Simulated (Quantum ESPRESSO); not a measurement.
# KMnF3: parallel moments in the primitive cell, part 2 of 2

Wanted: the size of the moments of KMnF3 in the parallel state.

Quantum ESPRESSO 7.5; PBE with U = 5 eV on Mn d (ortho-atomic projectors); plane waves with GBRV 1.5 PBE potentials, no spin-orbit coupling.

So far, absolute magnetization (μB): step 2 (run 1, typed as ferro +) 5.01.

**3. Run 2, typed as no spin polarisation**

Input file pw.in:

```
&CONTROL
  calculation = 'scf'
  prefix = 'pwscf'
  outdir = './tmp'
  pseudo_dir = './pseudo'
  disk_io = 'nowf'
/
&SYSTEM
  ibrav = 0
  celldm(1) = 8
  nat = 5
  ntyp = 3
  ecutwfc = 40
  ecutrho = 280
  nbnd = 32
  occupations = 'smearing'
  smearing = 'fd'
  degauss = 0.00999582
/
&ELECTRONS
  conv_thr = 1d-08
  electron_maxstep = 150
  mixing_beta = 0.3
/
ATOMIC_SPECIES
K      39.0983 k_pbe_v1.4.uspp.F.UPF
Mn     54.9380 mn_pbe_v1.5.uspp.F.UPF
F      18.9984 f_pbe_v1.4.uspp.F.UPF
CELL_PARAMETERS alat
   0.9895787067368    0.0000000000000    0.0000000000000
   0.0000000000000    0.9895787067368    0.0000000000000
   0.0000000000000    0.0000000000000    0.9895787067368
ATOMIC_POSITIONS crystal
K       0.5000000000    0.5000000000    0.5000000000
Mn      0.0000000000    0.0000000000    0.0000000000
F       0.5000000000    0.0000000000    0.0000000000
F       0.0000000000    0.5000000000    0.0000000000
F       0.0000000000    0.0000000000    0.5000000000
K_POINTS automatic
6 6 6 0 0 0
HUBBARD {ortho-atomic}
U Mn-3d 5.0000
```

Command:

```
$ OMP_NUM_THREADS=1 mpirun -n 2 pw.x -nk 2 -in pw.in > pw.out
```

Output:

```text
[banner, memory and clock lines left out]
Program PWSCF v.7.5 starts

     Message from routine setup:
     using ibrav=0 with symmetry is DISCOURAGED, use correct ibrav instead

     bravais-lattice index     =            0
     lattice parameter (alat)  =       8.0000  a.u.
     unit-cell volume          =     496.1591 (a.u.)^3
     number of atoms/cell      =            5
     number of atomic types    =            3
     number of electrons       =        45.00
     number of Kohn-Sham states=           32
     kinetic-energy cutoff     =      40.0000  Ry
     charge density cutoff     =     280.0000  Ry
     scf convergence threshold =      1.0E-08
     mixing beta               =       0.3000
     number of iterations used =            8  plain     mixing
     Exchange-correlation=  SLA  PW   PBX  PBC
                           (   1   4   3   4   0   0   0)
     Hubbard projectors: ortho-atomic
     Hubbard parameters of DFT+U (Dudarev formulation) in eV:
     U(Mn-3d) =  5.0000

     Internal variables: lda_plus_u =T, lda_plus_u_kind = 0

     Internal variables: orbital_resolved =F, hub_pot_fix =F, apply_U = F

     celldm(1)=   8.000000  celldm(2)=   0.000000  celldm(3)=   0.000000
     celldm(4)=   0.000000  celldm(5)=   0.000000  celldm(6)=   0.000000

     crystal axes: (cart. coord. in units of alat)
               a(1) = (   0.989579   0.000000   0.000000 )
               a(2) = (   0.000000   0.989579   0.000000 )
               a(3) = (   0.000000   0.000000   0.989579 )

     reciprocal axes: (cart. coord. in units 2 pi/alat)
               b(1) = (  1.010531  0.000000  0.000000 )
               b(2) = (  0.000000  1.010531  0.000000 )
               b(3) = (  0.000000  0.000000  1.010531 )

     PseudoPot. # 1 for K  read from file:
     k_pbe_v1.4.uspp.F.UPF
     Pseudo is Ultrasoft + core correction, Zval =  9.0

     PseudoPot. # 2 for Mn read from file:
     mn_pbe_v1.5.uspp.F.UPF
     Pseudo is Ultrasoft + core correction, Zval = 15.0

     PseudoPot. # 3 for F  read from file:
     f_pbe_v1.4.uspp.F.UPF
     Pseudo is Ultrasoft, Zval =  7.0

     atomic species   valence    mass     pseudopotential
     K                 9.00    39.09830     K ( 1.00)
     Mn               15.00    54.93800     Mn( 1.00)
     F                 7.00    18.99840     F ( 1.00)

     48 Sym. Ops., with inversion, found

   Cartesian axes

     site n.     atom                  positions (alat units)
         1        K      tau(   1) = (   0.4947894   0.4947894   0.4947894  )
         2        Mn     tau(   2) = (   0.0000000   0.0000000   0.0000000  )
         3        F      tau(   3) = (   0.4947894   0.0000000   0.0000000  )
         4        F      tau(   4) = (   0.0000000   0.4947894   0.0000000  )
         5        F      tau(   5) = (   0.0000000   0.0000000   0.4947894  )

     number of k points=    20  Fermi-Dirac smearing, width (Ry)=  0.0100
                       cart. coord. in units 2pi/alat
        k(    1) = (   0.0000000   0.0000000   0.0000000), wk =   0.0092593
        k(    2) = (   0.0000000   0.0000000   0.1684218), wk =   0.0555556
        k(    3) = (   0.0000000   0.0000000   0.3368437), wk =   0.0555556
        k(    4) = (   0.0000000   0.0000000  -0.5052655), wk =   0.0277778
        k(    5) = (   0.0000000   0.1684218   0.1684218), wk =   0.1111111
        [... 15 further k-points ...]

     Dense  grid:    39127 G-vectors     FFT dimensions: (  45,  45,  45)

     Smooth grid:    17071 G-vectors     FFT dimensions: (  32,  32,  32)

     Check: negative core charge=   -0.000025

     Initial potential from superposition of free atoms

     starting charge      43.9965, renormalised to      45.0000

     STARTING HUBBARD OCCUPATIONS:

     =================== HUBBARD OCCUPATIONS ===================
     ------------------------ ATOM    2 ------------------------
     Tr[ns(  2)] =   5.00000
     [... lines left out ...]
     Number of occupied Hubbard levels =    5.0000

     Atomic wfc used for Hubbard projectors are orthogonalized

     Starting wfcs are   33 randomized atomic wfcs

     Self-consistent Calculation

     iteration #  1     ecut=    40.00 Ry     beta= 0.30
     Davidson diagonalization with overlap
     ethr =  1.00E-02,  avg # of iterations =  6.6

     =================== HUBBARD OCCUPATIONS ===================
     ------------------------ ATOM    2 ------------------------
     Tr[ns(  2)] =   5.13956
     [... lines left out ...]
     Number of occupied Hubbard levels =    5.1396

     total energy              =    -413.93899610 Ry
     estimated scf accuracy    <       0.62742073 Ry

     iteration #  2     ecut=    40.00 Ry     beta= 0.30
     Davidson diagonalization with overlap
     ethr =  1.39E-03,  avg # of iterations =  2.5

     total energy              =    -414.09965957 Ry
     estimated scf accuracy    <       0.07741927 Ry

     [... further iterations left out ...]

     iteration # 10     ecut=    40.00 Ry     beta= 0.30
     Davidson diagonalization with overlap
     ethr =  6.17E-11,  avg # of iterations =  4.2

     total energy              =    -414.10463076 Ry
     estimated scf accuracy    <       0.00000002 Ry

     iteration # 11     ecut=    40.00 Ry     beta= 0.30
     Davidson diagonalization with overlap
     ethr =  5.53E-11,  avg # of iterations =  2.7

     End of self-consistent calculation

     =================== HUBBARD OCCUPATIONS ===================
     ------------------------ ATOM    2 ------------------------
     Tr[ns(  2)] =   5.47375
     [... lines left out ...]
     Number of occupied Hubbard levels =    5.4737
     [... lines left out ...]
     the Fermi energy is     5.4795 ev

!    total energy              =    -414.10463192 Ry
     estimated scf accuracy    <          9.1E-10 Ry
     smearing contrib. (-TS)   =      -0.02066341 Ry
     internal energy E=F+TS    =    -414.08396850 Ry

     The total energy is F=E-TS. E is the sum of the following terms:
     one-electron contribution =    -247.62310646 Ry
     hartree contribution      =     143.82910088 Ry
     xc contribution           =     -63.69962847 Ry
     ewald contribution        =    -246.78561166 Ry
     Hubbard energy            =       0.19527721 Ry

     convergence has been achieved in  11 iterations
```

Elapsed: 7.4 s, on 2 MPI ranks of AMD EPYC 9B45 (Zen 5), shared host; peak memory 0.21 GiB.

This step gave:

```yaml
smearing_term_ts: 0.2811 eV
final_state: non-magnetic (no spin polarisation)
```

**4. What a mistake does**

One input was spoiled on purpose, to see how the program answers.

Edit pw.in of step 3 so:

```diff
@@ -9,3 +9,2 @@
   ibrav = 0
-  celldm(1) = 8
   nat = 5
@@ -14,3 +13,3 @@
   ecutrho = 280
-  nbnd = 32
+  nbnd = 34
   occupations = 'smearing'
@@ -18,2 +17,6 @@
   degauss = 0.00999582
+  nspin = 2
+  starting_magnetization(1) = 0
+  starting_magnetization(2) = 0.3
+  starting_magnetization(3) = 0
 /
@@ -21,3 +24,3 @@
   conv_thr = 1d-08
-  electron_maxstep = 150
+  electron_maxstep = 4
   mixing_beta = 0.3
@@ -28,6 +31,6 @@
 F      18.9984 f_pbe_v1.4.uspp.F.UPF
-CELL_PARAMETERS alat
-   0.9895787067368    0.0000000000000    0.0000000000000
-   0.0000000000000    0.9895787067368    0.0000000000000
-   0.0000000000000    0.0000000000000    0.9895787067368
+CELL_PARAMETERS angstrom
+   4.1893000000    0.0000000000    0.0000000000
+   0.0000000000    4.1893000000    0.0000000000
+   0.0000000000    0.0000000000    4.1893000000
 ATOMIC_POSITIONS crystal
```

Output:

```text
     [... lines left out ...]
Program PWSCF v.7.5 starts
     [... lines left out ...]
     number of atoms/cell      =            5
     [... lines left out ...]
     number of electrons       =        45.00
     number of Kohn-Sham states=           34
     kinetic-energy cutoff     =      40.0000  Ry
     charge density cutoff     =     280.0000  Ry
     scf convergence threshold =      1.0E-08
     [... lines left out ...]
     48 Sym. Ops., with inversion, found
     [... lines left out ...]
     number of k points=    20  Fermi-Dirac smearing, width (Ry)=  0.0100
     [... lines left out ...]
     iteration #  4     ecut=    40.00 Ry     beta= 0.30
     [... lines left out ...]
     estimated scf accuracy    <       0.00153846 Ry
     total magnetization       =     5.00 Bohr mag/cell
     absolute magnetization    =     5.00 Bohr mag/cell
     [... lines left out ...]
     convergence NOT achieved after   4 iterations: stopping
[key lines of the parts left out:]
total energy              =    -414.47199967 Ry
```

Elapsed: 6.8 s, on 2 MPI ranks; peak memory 0.25 GiB.

Residual by cycle:

cycle, log10 residual and a bar from the least value:
```
        1        0.7 ##############################
        2       -0.2 ###################
        3       -0.7 ############
        4       -1.7
```

The run stopped without converging, so none of its numbers is a property of the system.

After 4 cycles the residual stands at 0.021. The cap of 4 cycles in the input ended the loop.

The fault put into the input: too few SCF iterations.

**5. Energies of the orders**

An order is kept where moments of 0.15 μB or more survive with the typed signs; meshes match where a doubled cell samples the same k points as the first cell.

Orders:

| start | final state | typed order kept | energy over the lowest (meV a seeded atom) | largest site moment (μB) | net moment (μB a cell of the first run) | mesh matched | CPU time (s) |
| --- | --- | --- | --- | --- | --- | --- | --- |
| ferro + | ferromagnetic | yes | 0 | 4.239 | 5 | yes | 27.49 |
| no spin polarisation | non-magnetic | - | 5001 | 0 | 0 | yes | 14.5 |

**6. Occupations of the corrected shells in the lowest state**

Occupations of the Hubbard shells:

| block | type | shell | spin | electrons | occupation numbers |
| --- | --- | --- | --- | --- | --- |
| 2 | Mn | 3d | up | 4.988 | 0.995 0.995 0.999 0.999 0.999 |
| 2 | Mn | 3d | down | 0.1993 | 0.022 0.022 0.022 0.067 0.067 |

**7. What came out**

| Property | Result |
| --- | --- |
| state found | ferromagnetic (from ferro +) |
| largest site moment | 4.24 μB |
| state without moments (under the same U) | 5001 meV a seeded atom higher |

What this shows: Under a U the spinless run pays the Hubbard penalty of a partly filled shell, so its energy overstates what forming the moments gains. No opposed start was run, so this says nothing of the order that the crystal takes. Energies are free energies at an electronic temperature of 1580 K, which lowers moments and differences where the moments are itinerant.

[Logs and program files are shortened in this print: banners, set-up blocks, solver, clock and traceback lines can be left out without a mark of their own.]

[Logs are printed without paths, hosts, clocks, repeated set-up lines and the standing remarks that a program may print on its own settings, such as how far it seeks lower states.]

[Hosts, paths, dates, database ids (printed as entryN), source tags and the programs' standing remarks are cut or masked in the printed files.]

[Where a cell is said to come from a database of computed structures, the database is the Materials Project.]
